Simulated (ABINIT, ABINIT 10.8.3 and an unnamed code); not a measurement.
**AlHO2 (Pnnm): one GW calculation in two programs**

Aim: repeat a many-body step on AlHO2 (Pnnm) in a second program.

Main program and level: ABINIT 10.8.3 and the unnamed code; LDA and many-body steps on it, plane waves.

Report form: the programs' logs are mostly left out.

### Step 1. Starting point

It takes space group Pnnm (No. 58, orthorhombic). Conventional cell: a = 4.186 Å, b = 4.734 Å, c = 2.863 Å, α = 90.00°, β = 90.00°, γ = 90.00°. Nearest to Al lie 6 O at 1.93 to 1.96 Å. Nearest to H lie 2 O at 1.21 Å. Nearest to O lie 1 H at 1.21 Å and 3 Al at 1.93 to 1.96 Å. Farther neighbours and most contacts between anions are not listed.

The cell and positions are those that the Materials Project relaxed with its own functionals (PBE, PBE+U or r2SCAN), kept fixed.

### Step 2. Empty states on the mesh, 2×2×4 mesh, 116 bands

This step: ABINIT 10.8.3; DFT, LDA, plane waves, norm-conserving pseudopotentials.

The sums over transitions need many empty states on a uniform mesh; this step solves for them.

Input file run.abi:

```
acell 3*1.0 Angstrom
rprim 
  4.186247000000 0.000000000000 0.000000000000
  0.000000000000 4.734166000000 0.000000000000
  0.000000000000 0.000000000000 2.862746000000
ntypat 3
znucl 13 1 8
natom 8
typat 1 1 2 2 3 3 3 3
xred 
  0.500000000000 0.500000000000 0.500000000000
  0.000000000000 -0.000000000000 0.000000000000
  0.500000000000 -0.000000000000 0.500000000000
  0.000000000000 0.500000000000 0.000000000000
  0.739083000000 0.145168000000 0.500000000000
  0.260917000000 0.854832000000 0.500000000000
  0.760917000000 0.645168000000 0.000000000000
  0.239083000000 0.354832000000 0.000000000000
pp_dirpath "pseudos"
pseudos "Al.upf, H.upf, O.upf"
ecut 36
ngkpt 2 2 4
nshiftk 1
shiftk 0 0 0
kptopt 1
chksymbreak 0
irdden 1
istwfk *1
nband 116
prtvol 0
optdriver 6
gwr_task "HDIAGO"
paral_kgb 0
occopt 1
indata_prefix "in"
outdata_prefix "out"
tmpdata_prefix "tmp"
```

The run is started by

```bash
OMP_NUM_THREADS=1 mpirun -n 4 abinit run.abi > log
```

This step gave:

| Item | Value |
| --- | --- |
| gap | 5.900 eV |
| k of the valence top | 0, 0, 0 |
| k of the conduction bottom | 0, 0, 0 |
| least direct gap | 5.900 eV |
| k points computed | 12 |
| lowest point of the top converged band, above the valence top | 69.2230 eV |

On this mesh the gap is 5.900 eV.

The density comes from a self-consistent run that is not shown.

### Step 3. Screening, 2×2×4 mesh, 53 bands, screening to 114.3 eV

The RPA dielectric matrix is built and inverted for each q.

This step: RPA screening on LDA, plane waves, norm-conserving pseudopotentials.

run.abi: that of step 2 with these lines changed.

```diff
@@ -26,10 +26,11 @@
 chksymbreak 0
-irdden 1
 istwfk *1
-nband 116
-prtvol 0
-optdriver 6
-gwr_task "HDIAGO"
-paral_kgb 0
 occopt 1
+irdwfk 1
+optdriver 3
+nband 53
+ecuteps 4.2
+inclvkb 2
+awtr 1
+symchi 1
 indata_prefix "in"
```

Numbers from this step:

```yaml
eps_infinity_with_local_fields_on_this_mesh_along_the_program_s_q_direction: 3.062
the_same_without_local_fields: 3.268
plasma_frequency: 27.89 eV
plane_waves_in_the_screening_matrix: 163
```

Local fields lower ε∞ by 6 %. On a Γ-centred mesh this coarse the value itself is usually too large, while a short band sum pulls it down.

### Step 4. ABINIT, norm-conserving, Godby-Needs plasmon pole

The self-energy is evaluated for the states that the input lists, and the levels follow from it, in one-shot runs by the linearised quasiparticle equation.

This step: G0W0 on LDA, plane waves, norm-conserving pseudopotentials.

run.abi: that of step 3 with these lines changed.

```diff
@@ -29,8 +29,15 @@
 irdwfk 1
-optdriver 3
+optdriver 4
 nband 53
+gwcalctyp 0
+ecutsigx 36
+symsigma 1
+nkptgw 1
+kptgw 
+  0.0000000000 0.0000000000 0.0000000000
+bdgw 
+  15 18
 ecuteps 4.2
-inclvkb 2
-awtr 1
-symchi 1
+irdscr 1
+ppmodel 1
 indata_prefix "in"
```

This step gave:

```
G0W0 gap on the points computed              : 8.307 eV
starting gap on the mesh                     : 5.900 eV
k of the valence top                         : 0, 0, 0
k of the conduction bottom                   : 0, 0, 0
Z at the valence top                         : 0.819
Z at the conduction bottom                   : 0.855
least direct G0W0 gap on the computed points : 8.307 eV
```

The gap on the mesh goes from 5.90 eV to 8.31 eV, a correction of +2.41 eV.

### Step 5. Screening, 2×2×4 mesh, 53 bands, screening to 114.3 eV

This step: RPA screening on LDA, plane waves, norm-conserving pseudopotentials.

run.abi: that of step 4 with these lines changed.

```diff
@@ -29,15 +29,14 @@
 irdwfk 1
-optdriver 4
+optdriver 3
 nband 53
-gwcalctyp 0
-ecutsigx 36
-symsigma 1
-nkptgw 1
-kptgw 
-  0.0000000000 0.0000000000 0.0000000000
-bdgw 
-  15 18
 ecuteps 4.2
-irdscr 1
-ppmodel 1
+inclvkb 2
+awtr 1
+symchi 1
+gwcalctyp 2
+nfreqre 16
+freqremax 40 eV
+nfreqim 8
+spmeth 1
+nomegasf 120
 indata_prefix "in"
```

This step gave:

```
ε∞ with local fields, on this mesh, along the program's q direction : 3.064
the same without local fields                                       : 3.270
plasma frequency                                                    : 27.89 eV
plane waves in the screening matrix                                 : 163
```

### Step 6. ABINIT, norm-conserving, contour deformation

This step: G0W0 on LDA, plane waves, norm-conserving pseudopotentials.

run.abi: that of step 5 with these lines changed.

```diff
@@ -29,14 +29,14 @@
 irdwfk 1
-optdriver 3
+optdriver 4
 nband 53
+gwcalctyp 2
+ecutsigx 36
+symsigma 1
+nkptgw 1
+kptgw 
+  0.0000000000 0.0000000000 0.0000000000
+bdgw 
+  15 18
 ecuteps 4.2
-inclvkb 2
-awtr 1
-symchi 1
-gwcalctyp 2
-nfreqre 16
-freqremax 40 eV
-nfreqim 8
-spmeth 1
-nomegasf 120
+irdscr 1
 indata_prefix "in"
```

Numbers from this step:

* G0W0 gap on the points computed: 8.322 eV
* starting gap on the mesh: 5.900 eV
* k of the valence top: 0, 0, 0
* k of the conduction bottom: 0, 0, 0
* Z at the valence top: 0.815
* Z at the conduction bottom: 0.852
* least direct G0W0 gap on the computed points: 8.322 eV

Against G0W0 in ABINIT (2×2×4 mesh, 53 bands, screening to 114.3 eV, Godby-Needs plasmon pole), the gap moves by +0.015 eV.

### Step 7. The unnamed code, norm-conserving, Godby-Needs plasmon pole

This step: unnamed code; G0W0 on LDA, plane waves, norm-conserving pseudopotentials.

Now the one-shot GW correction: screening in the RPA, then the self-energy of the levels asked for.

Input file input.yaml:

```yaml
crystal:
  lattice:
    - [4.186247, 0.0, 0.0]
    - [0.0, 4.734166, 0.0]
    - [0.0, 0.0, 2.862746]
  atoms:
    - { symbol: Al, position: [0.5, 0.5, 0.5] }
    - { symbol: Al, position: [0.0, 0.0, 0.0] }
    - { symbol: H, position: [0.5, 0.0, 0.5] }
    - { symbol: H, position: [0.0, 0.5, 0.0] }
    - { symbol: O, position: [0.739083, 0.145168, 0.5] }
    - { symbol: O, position: [0.260917, 0.854832, 0.5] }
    - { symbol: O, position: [0.760917, 0.645168, 0.0] }
    - { symbol: O, position: [0.239083, 0.354832, 0.0] }
kpoints:
  mp_grid: { grid: [2, 2, 4] }
hamiltonian:
  xc: lda
  pseudopotentials: { kind: nc, accuracy: standard }
scf:
  occupations: { method: fixed }
gw:
  n_empty_bands: 37
  ecut_chi: 114.29
  qp_bands: [v2, c2]
  qp_kpoints: [[0.0, 0.0, 0.0]]
  screening: { model: godby_needs }
  pair_densities: pseudo
  plasmon_pole_fit_frequency: 27.8873
basis:
  ecutwfc: 979.61
```

The run is started by

```bash
dft run input.yaml --threads 4 --pin off --max-ram 7372MiB --backend cpu --events-out ev --progress --plain --runs-dir out
```

It took 3.3 s on 4 threads; peak memory 0.37 GiB.

This step gave:

```yaml
g0w0_gap_on_the_points_computed: 8.327 eV
starting_gap_on_the_mesh: 5.898 eV
z_at_the_valence_top: 0.8162
z_at_the_conduction_bottom: 0.8506
k_of_the_valence_top: 0, 0, 0
k_of_the_conduction_bottom: 0, 0, 0
gap_by_the_linearised_equation: 8.341 eV
```

Against G0W0 in ABINIT (2×2×4 mesh, 53 bands, screening to 114.3 eV, Godby-Needs plasmon pole), the gap moves by +0.020 eV.

### Step 8. The unnamed code, PAW, contour deformation

This step: G0W0 on LDA, plane waves, PAW.

input.yaml: that of step 7 with these lines changed.

```diff
@@ -18,3 +18,2 @@
   xc: lda
-  pseudopotentials: { kind: nc, accuracy: standard }
 scf:
@@ -26,6 +25,2 @@
   qp_kpoints: [[0.0, 0.0, 0.0]]
-  screening: { model: godby_needs }
-  pair_densities: pseudo
-  plasmon_pole_fit_frequency: 27.8873
-basis:
-  ecutwfc: 979.61
+  screening: { model: contour_deformation }
```

Wall time 1.9 s (4 threads); peak memory 0.27 GiB; 5.8 s of CPU time.

Numbers from this step:

| Item | Value |
| --- | --- |
| G0W0 gap on the points computed | 8.333 eV |
| starting gap on the mesh | 5.838 eV |
| Z at the valence top | 0.8083 |
| Z at the conduction bottom | 0.8471 |
| k of the valence top | 0, 0, 0 |
| k of the conduction bottom | 0, 0, 0 |
| gap by the linearised equation | 8.358 eV |

Against G0W0 in ABINIT (2×2×4 mesh, 53 bands, screening to 114.3 eV, contour deformation), the gap moves by +0.011 eV.

### Step 9. The unnamed code, norm-conserving, contour deformation

This step: G0W0 on LDA, plane waves, norm-conserving pseudopotentials.

input.yaml: that of step 8 with these lines changed.

```diff
@@ -18,2 +18,3 @@
   xc: lda
+  pseudopotentials: { kind: nc, accuracy: standard }
 scf:
@@ -26 +27,4 @@
   screening: { model: contour_deformation }
+  pair_densities: pseudo
+basis:
+  ecutwfc: 979.61
```

It took 3.3 s on 4 threads; peak memory 0.38 GiB; 12 s of CPU time.

This step gave:

| Item | Value |
| --- | --- |
| G0W0 gap on the points computed | 8.324 eV |
| starting gap on the mesh | 5.898 eV |
| k of the valence top | 0, 0, 0 |
| k of the conduction bottom | 0, 0, 0 |
| gap by the linearised equation | 8.343 eV |

Against G0W0 in ABINIT (2×2×4 mesh, 53 bands, screening to 114.3 eV, contour deformation), the gap moves by +0.002 eV.

### Step 10. Side by side

Times are wall times on the hardware named with each run, good to a factor of about two.

| run | mesh | bands | screening cutoff (eV) | DFT gap (eV) | gap on the mesh (eV) | direct (eV) | ε∞ used | time |
| --- | --- | --- | --- | --- | --- | --- | --- | --- |
| ABINIT, norm-conserving, Godby-Needs plasmon pole | 2×2×4 | 53 | 114.3 | 5.900 | 8.307 | 8.307 | 3.06 | - |
| ABINIT, norm-conserving, contour deformation | 2×2×4 | 53 | 114.3 | 5.900 | 8.322 | 8.322 | 3.06 | - |
| unnamed code, norm-conserving, Godby-Needs plasmon pole | 2×2×4 | 53 | 114.29 | 5.898 | 8.327 | - | 3.20 | 3.3 s |
| unnamed code, PAW, contour deformation | 2×2×4 | 53 | 114.29 | 5.838 | 8.333 | - | 3.23 | 1.9 s |
| unnamed code, norm-conserving, contour deformation | 2×2×4 | 53 | 114.29 | 5.898 | 8.324 | - | 3.20 | 3.3 s |

### Step 11. Outcome

| Item | Value |
| --- | --- |
| ABINIT, norm-conserving, Godby-Needs plasmon pole | 8.307 eV |
| ABINIT, norm-conserving, contour deformation | 8.322 eV |
| unnamed code, norm-conserving, Godby-Needs plasmon pole | 8.327 eV |
| unnamed code, PAW, contour deformation | 8.333 eV |
| unnamed code, norm-conserving, contour deformation | 8.324 eV |
| known limits | not at the basis limit; coarse k mesh |

What this shows: unnamed code, norm-conserving, Godby-Needs plasmon pole lies +0.020 eV from ABINIT, norm-conserving, Godby-Needs plasmon pole; the starts differ by −0.002 eV and the shifts by +0.022 eV. The unnamed code solves the quasiparticle equation for its root while ABINIT linearises it; linearised, the unnamed code gives 8.341 eV, +0.034 eV from ABINIT. The unnamed code, PAW, contour deformation lies +0.011 eV from ABINIT, norm-conserving, contour deformation; the starts differ by −0.062 eV and the shifts by +0.072 eV. The unnamed code solves the quasiparticle equation for its root while ABINIT linearises it; linearised, the unnamed code gives 8.358 eV, +0.036 eV from ABINIT. The unnamed code, norm-conserving, contour deformation lies +0.002 eV from ABINIT, norm-conserving, contour deformation; the starts differ by −0.002 eV and the shifts by +0.004 eV. The unnamed code solves the quasiparticle equation for its root while ABINIT linearises it; linearised, the unnamed code gives 8.343 eV, +0.021 eV from ABINIT. Rows with PAW differ in potentials and in the treatment of core-valence exchange; only pairs with norm-conserving files and the same frequency model test the programs themselves. The unnamed code builds its density on the GW mesh itself and its time holds the whole chain; ABINIT read a density from a denser mesh. Bands and cutoff are finite, so the gap is not at the basis limit. The miss can reach some tenths of an eV and take either sign; the mesh is an error of its own. In the G0W0 runs levels were corrected at 1 k point alone, so a gap called «on the mesh» is the least over those, and an edge elsewhere would be missed. Mesh or cutoff lie under what a gap needs, so these runs test behaviour and cost; their gaps are not to be quoted. The 2×2×4 mesh is coarse for this cell (its supercell is 8 Å along the shortest edge). The RPA ε∞ on it, from the LDA start, is 3.06, 3.20 and 3.34; such meshes misread the long-range screening, most where the gap is narrow.

[Paths, hosts, dates, memory and timing lines, banners, echoed tables and standing remarks are left out of the program output.]

[Logs are printed without paths, hosts, clocks, repeated set-up lines and the standing remarks that a program may print on its own settings, such as how far it seeks lower states.]

[Runs of the session that timed out or met a known fault of the program may be left out.]

[Hosts, paths, dates, database ids (printed as entryN), source tags and the programs' standing remarks are cut or masked in the printed files.]

[G0W0 gaps are taken among the corrected bands and points alone; a level outside them can change the order at an edge.]

[Where the unnamed code stands beside ABINIT at settings called matched, ABINIT's density can come from a denser mesh and the files from another edition; pairs whose starting gaps differed by over 0.03 eV were left out, so agreement reads better than it is.]
